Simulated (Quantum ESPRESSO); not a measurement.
# NiH2O2 with and without spin polarisation, part 2 of 2

Does NiH2O2 keep a moment from a parallel start?

Quantum ESPRESSO 7.5; PBE with U = 7.5 eV on Ni d (ortho-atomic projectors); plane waves with GBRV 1.5 PBE potentials, no spin-orbit coupling.

So far, absolute magnetization (μB): step 2 (run 1, typed as ferro +) 2.03.

### Step 4. An input with a fault

One input was spoiled on purpose, to see how the program answers.

The input, pw.in:

```
&CONTROL
  calculation = 'scf'
  prefix = 'pwscf'
  outdir = './tmp'
  pseudo_dir = './pseudo'
  disk_io = 'nowf'
/
&SYSTEM
  ibrav = 0
  nat = 5
  ntyp = 3
  ecutwfc = 40
  ecutrho = 280
  nbnd = 26
  occupations = 'smearing'
  smearing = 'fd'
  degauss = 0.5
  nspin = 2
  starting_magnetization(1) = 0.1111
  starting_magnetization(2) = 0
  starting_magnetization(3) = 0
/
&ELECTRONS
  conv_thr = 1d-08
  electron_maxstep = 100
  mixing_beta = 0.3
/
ATOMIC_SPECIES
Ni     58.6934 ni_pbe_v1.4.uspp.F.UPF
H       1.0080 h_pbe_v1.4.uspp.F.UPF
O      15.9990 o_pbe_v1.2.uspp.F.UPF
CELL_PARAMETERS angstrom
   2.7300850678   -1.5766758793    0.0000000000
   2.7300850678    1.5766758793    0.0000000000
  -0.0469734545    0.0000000000    4.6627837201
ATOMIC_POSITIONS crystal
Ni      0.0710860000    0.9289140000    0.0000000000
H       0.3856140000    0.2789660000    0.5714610000
H       0.7210340000    0.6143860000    0.4285390000
O       0.4017570000    0.2629120000    0.7797030000
O       0.7370880000    0.5982430000    0.2202970000
K_POINTS automatic
8 8 8 0 0 0
HUBBARD {ortho-atomic}
U Ni-3d 7.5000
```

Started as:

```sh
OMP_NUM_THREADS=1 mpirun -n 2 pw.x -nk 2 -in pw.in > pw.out
```

Output:

```text
[banner, memory and clock lines left out]
Program PWSCF v.7.5 starts

     Message from routine setup:
     using ibrav=0 with symmetry is DISCOURAGED, use correct ibrav instead

     bravais-lattice index     =            0
     lattice parameter (alat)  =       5.9577  a.u.
     unit-cell volume          =     270.8884 (a.u.)^3
     number of atoms/cell      =            5
     number of atomic types    =            3
     number of electrons       =        32.00
     number of Kohn-Sham states=           26
     kinetic-energy cutoff     =      40.0000  Ry
     charge density cutoff     =     280.0000  Ry
     scf convergence threshold =      1.0E-08
     mixing beta               =       0.3000
     number of iterations used =            8  plain     mixing
     Exchange-correlation= SLA  PW   PBE  PBE
                           (   1   4   3   4   0   0   0)
     Hubbard projectors: ortho-atomic
     Hubbard parameters of DFT+U (Dudarev formulation) in eV:
     U(Ni-3d) =  7.5000

     Internal variables: lda_plus_u =T, lda_plus_u_kind = 0

     Internal variables: orbital_resolved =F, hub_pot_fix =F, apply_U = F

     [... lines left out ...]
     PseudoPot. # 1 for Ni read from file:
     ni_pbe_v1.4.uspp.F.UPF
     Pseudo is Ultrasoft + core correction, Zval = 18.0

     PseudoPot. # 2 for H  read from file:
     h_pbe_v1.4.uspp.F.UPF
     Pseudo is Ultrasoft, Zval =  1.0

     PseudoPot. # 3 for O  read from file:
     o_pbe_v1.2.uspp.F.UPF
     Pseudo is Ultrasoft + core correction, Zval =  6.0

     atomic species   valence    mass     pseudopotential
     Ni               18.00    58.69340     Ni( 1.00)
     H                 1.00     1.00800     H ( 1.00)
     O                 6.00    15.99900     O ( 1.00)

     Starting magnetic structure
     atomic species   magnetization
     Ni              0.111
     H               0.000
     O               0.000

      2 Sym. Ops. (no inversion) found

   Cartesian axes

     site n.     atom                  positions (alat units)
         1        Ni     tau(   1) = (   0.8659621   0.4290080   0.0000000  )
         2        H      tau(   2) = (   0.5669866  -0.0533357   0.8451905  )
         3        H      tau(   3) = (   1.1500381  -0.0533357   0.6338089  )
         4        O      tau(   4) = (   0.5639609  -0.0694377   1.1531803  )
         5        O      tau(   5) = (   1.1530638  -0.0694377   0.3258191  )

     number of k points=   150  Fermi-Dirac smearing, width (Ry)=  0.5000

     Number of k-points >= 100: set verbosity='high' to print them.

     Dense  grid:    21401 G-vectors     FFT dimensions: (  32,  32,  48)

     Smooth grid:     9231 G-vectors     FFT dimensions: (  24,  24,  36)

     Check: negative core charge=   -0.000009
     Generating pointlists ...
     new r_m :   0.2727 (alat units)  1.6246 (a.u.) for type    1
     new r_m :   0.1272 (alat units)  0.7580 (a.u.) for type    2
     new r_m :   0.1272 (alat units)  0.7580 (a.u.) for type    3

     Initial potential from superposition of free atoms

     starting charge      30.0000, renormalised to      32.0000

     STARTING HUBBARD OCCUPATIONS:

     =================== HUBBARD OCCUPATIONS ===================
     ------------------------ ATOM    1 ------------------------
     Tr[ns(  1)] (up, down, total) =   5.00000  3.00000  8.00000
     Atomic magnetic moment for atom   1 =   2.00000
     [... lines left out ...]
     Number of occupied Hubbard levels =    8.0000

     Atomic wfc used for Hubbard projectors are orthogonalized

     Starting wfcs are   23 randomized atomic wfcs +    3 random wfcs

     Self-consistent Calculation

     iteration #  1     ecut=    40.00 Ry     beta= 0.30
     Davidson diagonalization with overlap
     ethr =  1.00E-02,  avg # of iterations =  6.1

     =================== HUBBARD OCCUPATIONS ===================
     ------------------------ ATOM    1 ------------------------
     Tr[ns(  1)] (up, down, total) =   2.42297  1.63565  4.05863
     Atomic magnetic moment for atom   1 =   0.78732
     [... lines left out ...]
     Number of occupied Hubbard levels =    4.0586

     total energy              =    -410.02026504 Ry
     estimated scf accuracy    <      21.33609285 Ry

     total magnetization       =     0.79 Bohr mag/cell
     absolute magnetization    =     0.82 Bohr mag/cell

     [... further iterations left out ...]

     iteration # 13     ecut=    40.00 Ry     beta= 0.30
     Davidson diagonalization with overlap
     ethr =  9.98E-11,  avg # of iterations =  4.5

     Magnetic moment per site  (integrated on atomic sphere of radius R)
     atom   1 (R=0.273)  charge= 15.3829  magn= -0.0000
     atom   2 (R=0.127)  charge=  0.3659  magn=  0.0000
     atom   3 (R=0.127)  charge=  0.3659  magn=  0.0000
     atom   4 (R=0.127)  charge=  1.9419  magn= -0.0000
     atom   5 (R=0.127)  charge=  1.9419  magn= -0.0000

     End of self-consistent calculation

     =================== HUBBARD OCCUPATIONS ===================
     ------------------------ ATOM    1 ------------------------
     Tr[ns(  1)] (up, down, total) =   3.76885  3.76886  7.53771
     Atomic magnetic moment for atom   1 =  -0.00001
     [... lines left out ...]
     Number of occupied Hubbard levels =    7.5377

     Number of k-points >= 100: set verbosity='high' to print the bands.

     the Fermi energy is     7.8214 ev

!    total energy              =    -416.06425347 Ry
     estimated scf accuracy    <          6.6E-10 Ry
     smearing contrib. (-TS)   =     -10.62534710 Ry
     internal energy E=F+TS    =    -405.43890637 Ry

     The total energy is F=E-TS. E is the sum of the following terms:
     one-electron contribution =    -324.69652361 Ry
     hartree contribution      =     173.85854177 Ry
     xc contribution           =     -50.59804110 Ry
     ewald contribution        =    -204.51439048 Ry
     Hubbard energy            =       0.51150705 Ry

     total magnetization       =    -0.00 Bohr mag/cell
     absolute magnetization    =     0.00 Bohr mag/cell

     convergence has been achieved in  13 iterations
```

Wall time 31 s (2 MPI ranks of AMD EPYC 9R45, shared host); peak memory 0.37 GiB; 62 s of CPU time.

The run converged, but its input is faulty, so its numbers are not to be trusted.

The fault in the input: a smearing width of 0.5 Ry, which is 6.8 eV.

Side by side:

```
                   quantity  this run  same start on sound input  difference
        largest moment (μB)         0                     1.7659       -1.77
         magnetization (μB)         0                          2          -2
absolute magnetization (μB)         0                      2.029       -2.03
```

The two runs differ clearly in the largest moment: 0 μB against 1.77 μB.

### Step 5. Ranking

An order is kept where moments of 0.15 μB or more survive with the typed signs; meshes match where a doubled cell samples the same k points as the first cell.

Orders:

```
               start    final state  typed order kept  energy over the lowest (meV a seeded atom)  largest site moment (μB)  net moment (μB a cell of the first run)  mesh matched  CPU time (s)
             ferro +  ferromagnetic               yes                                           0                     1.766                                        2           yes         68.24
no spin polarisation   non-magnetic                 -                                        3259                         0                                        0           yes            34
```

### Step 6. Occupations of the corrected shells in the lowest state

Occupations of the Hubbard shells:

```
block  type  shell  spin  electrons             occupation numbers
    1    Ni     3d    up      4.985  0.996 0.997 0.997 0.998 0.998
    1    Ni     3d  down      3.187  0.103 0.104 0.993 0.994 0.994
```

### Step 7. Results

```
state found                              : ferromagnetic (from ferro +)
largest site moment                      : 1.77 μB
state without moments (under the same U) : 3259 meV a seeded atom higher
```

Under a U the spinless run pays the Hubbard penalty of a partly filled shell, so its energy overstates what forming the moments gains. No opposed start was run, so this says nothing of the order that the crystal takes. Energies are free energies at an electronic temperature of 1160 K, which lowers moments and differences where the moments are itinerant.

[Logs and program files are shortened in this print: banners, set-up blocks, solver, clock and traceback lines can be left out without a mark of their own.]

[Logs are printed without paths, hosts, clocks, repeated set-up lines and the standing remarks that a program may print on its own settings, such as how far it seeks lower states.]

[Hosts, paths, dates, database ids (printed as entryN), source tags and the programs' standing remarks are cut or masked in the printed files.]

[Where a cell is said to come from a database of computed structures, the database is the Materials Project.]
